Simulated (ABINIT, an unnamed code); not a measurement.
**A GW run on KCl (Pm-3m) in ABINIT, with inputs changed**

Aim: change inputs of a GW run on KCl (Pm-3m) and see what moves.

Method: LDA and many-body steps on it, plane waves, in ABINIT 10.8.3.

This is a report of a sequence of runs, with most program output left out.

### Step 1. Set-up

The structure is cubic, space group Pm-3m (No. 221). Conventional cell: a = 3.839 Å, b = 3.839 Å, c = 3.839 Å, α = 90.00°, β = 90.00°, γ = 90.00°. Nearest to K lie 8 Cl at 3.32 Å. Nearest to Cl lie 8 K at 3.32 Å. Farther neighbours and most contacts between anions are not listed.

Structure file:

```cif
data_structure
_symmetry_space_group_name_H-M 'Pm-3m'
_symmetry_Int_Tables_number 221
_cell_length_a 3.8392
_cell_length_b 3.8392
_cell_length_c 3.8392
_cell_angle_alpha 90.000
_cell_angle_beta 90.000
_cell_angle_gamma 90.000
_cell_volume 56.59
loop_
_atom_site_label
_atom_site_type_symbol
_atom_site_symmetry_multiplicity
_atom_site_Wyckoff_symbol
_atom_site_fract_x
_atom_site_fract_y
_atom_site_fract_z
_atom_site_occupancy
K1 K 1 a 0.00000 0.00000 0.00000 1
Cl1 Cl 1 b 0.50000 0.50000 0.50000 1
```

The cell and positions are those that the Materials Project relaxed with its own functionals (PBE, PBE+U or r2SCAN), kept fixed. This is not the form that KCl usually takes at ambient conditions.

### Step 2. Screening, 4×4×4 mesh, 76 bands, screening to 141.5 eV

This step: ABINIT 10.8.3; RPA screening on LDA, plane waves, norm-conserving pseudopotentials.

The RPA dielectric matrix is built and inverted for each q.

run.abi

```
acell 3*1.0 Angstrom
rprim 
  3.839196000000 0.000000000000 0.000000000000
  0.000000000000 3.839196000000 0.000000000000
  0.000000000000 0.000000000000 3.839196000000
ntypat 2
znucl 19 17
natom 2
typat 1 2
xred 
  0.000000000000 0.000000000000 0.000000000000
  0.500000000000 0.500000000000 0.500000000000
pp_dirpath "pseudos"
pseudos "K.upf, Cl.upf"
ecut 32
ngkpt 4 4 4
nshiftk 1
shiftk 0 0 0
kptopt 1
chksymbreak 0
istwfk *1
occopt 1
irdwfk 1
optdriver 3
nband 76
ecuteps 5.2
inclvkb 2
awtr 1
symchi 1
indata_prefix "in"
outdata_prefix "out"
tmpdata_prefix "tmp"
```

Run with:

```console
$ OMP_NUM_THREADS=1 mpirun -n 4 abinit run.abi > log
```

Elapsed: 14 s, on 4 MPI ranks of Arm Neoverse V1, shared host; peak memory 0.61 GiB; 55 s of CPU time.

Numbers from this step:

- ε∞ with local fields, on this mesh, along the program's q direction: 2.533
- the same without local fields: 2.983
- plasma frequency: 19.75 eV
- plane waves in the screening matrix: 203

Local fields lower ε∞ by 15 %. On a Γ-centred mesh this coarse the value itself is usually too large, while a short band sum pulls it down.

### Step 3. Base

The self-energy is evaluated for the states that the input lists, and the levels follow from it, in one-shot runs by the linearised quasiparticle equation.

This step: G0W0 on LDA, plane waves, norm-conserving pseudopotentials.

run.abi, as its differences from that of step 2:

```diff
@@ -23,8 +23,17 @@
 irdwfk 1
-optdriver 3
+optdriver 4
 nband 76
+gwcalctyp 0
+ecutsigx 32
+symsigma 1
+nkptgw 2
+kptgw 
+  0.5000000000 0.5000000000 0.0000000000
+  0.0000000000 0.0000000000 0.0000000000
+bdgw 
+  6 10
+  6 11
 ecuteps 5.2
-inclvkb 2
-awtr 1
-symchi 1
+irdscr 1
+ppmodel 1
 indata_prefix "in"
```

Wall time 8.5 s (4 MPI ranks); peak memory 0.65 GiB; 34 s of CPU time.

This step gave:

| Quantity | Value |
| --- | --- |
| G0W0 gap on the points computed | 7.406 eV |
| starting gap on the mesh | 4.364 eV |
| k of the valence top | 0.5, 0.5, 0 |
| k of the conduction bottom | 0, 0, 0 |
| Z at the valence top | 0.801 |
| Z at the conduction bottom | 0.86 |
| least direct G0W0 gap on the computed points | 7.637 eV |

The gap on the mesh goes from 4.36 eV to 7.41 eV, a correction of +3.04 eV.

### Step 4. No symmetry in the self-energy

run.abi, as its differences from that of step 3:

```diff
@@ -27,3 +27,3 @@
 ecutsigx 32
-symsigma 1
+symsigma 0
 nkptgw 2
```

Wall time 31 s (4 MPI ranks); peak memory 0.7 GiB.

This step gave:

| Quantity | Value |
| --- | --- |
| G0W0 gap on the points computed | 7.406 eV |
| starting gap on the mesh | 4.364 eV |
| k of the valence top | 0.5, 0.5, 0 |
| k of the conduction bottom | 0, 0, 0 |
| Z at the valence top | 0.801 |
| Z at the conduction bottom | 0.86 |
| least direct G0W0 gap on the computed points | 7.637 eV |

Against G0W0 in ABINIT (4×4×4 mesh, 76 bands, screening to 141.5 eV, Godby-Needs plasmon pole), the gap moves by +0.000 eV.

### Step 5. Exchange cutoff of one hartree

run.abi, as its differences from that of step 4:

```diff
@@ -26,4 +26,4 @@
 gwcalctyp 0
-ecutsigx 32
-symsigma 0
+ecutsigx 1
+symsigma 1
 nkptgw 2
```

Run time: 3 s. Hardware: 4 MPI ranks; peak memory 0.13 GiB.

The run ended normally, though the input holds a fault or crude settings.

The fault put into this input: exchange cutoff of one hartree. It printed a gap of 5.73 eV, an artefact of the input.

### Step 6. Side by side

Times are wall times on 4 MPI ranks of Arm Neoverse V1, shared host, good to a factor of about two. A run's time includes the screening step that it read.

```csv
run,mesh,bands,screening cutoff (eV),DFT gap (eV),gap on the mesh (eV),direct (eV),ε∞ used,time
base,4×4×4,76,141.5,4.364,7.406,7.637,2.53,22 s
no symmetry in the self-energy,4×4×4,76,141.5,4.364,7.406,7.637,2.53,44 s
```

### Step 7. Outcome

| Item | Value |
| --- | --- |
| base | 7.406 eV |
| no symmetry in the self-energy | 7.406 eV |
| known limits | not at the basis limit; coarse k mesh |

In words: No symmetry in the self-energy: no change against base (keys changed: symsigma). Bands and cutoff are finite, so the gap is not at the basis limit. The miss can reach some tenths of an eV and take either sign; the mesh is an error of its own. In the G0W0 runs levels were corrected at 2 k points alone, so a gap called «on the mesh» is the least over those, and an edge elsewhere would be missed. The 4×4×4 mesh is coarse for this cell, which bears on the long-range parts of exchange and screening.

[Paths, hosts, dates, memory and timing lines, banners, echoed tables and standing remarks are left out of the program output.]

[Logs are printed without paths, hosts, clocks, repeated set-up lines and the standing remarks that a program may print on its own settings, such as how far it seeks lower states.]

[Runs of the session that timed out or met a known fault of the program may be left out.]

[Hosts, paths, dates, database ids (printed as entryN), source tags and the programs' standing remarks are cut or masked in the printed files.]

[G0W0 gaps are taken among the corrected bands and points alone; a level outside them can change the order at an edge.]

[Where the unnamed code stands beside ABINIT at settings called matched, ABINIT's density can come from a denser mesh and the files from another edition; pairs whose starting gaps differed by over 0.03 eV were left out, so agreement reads better than it is.]
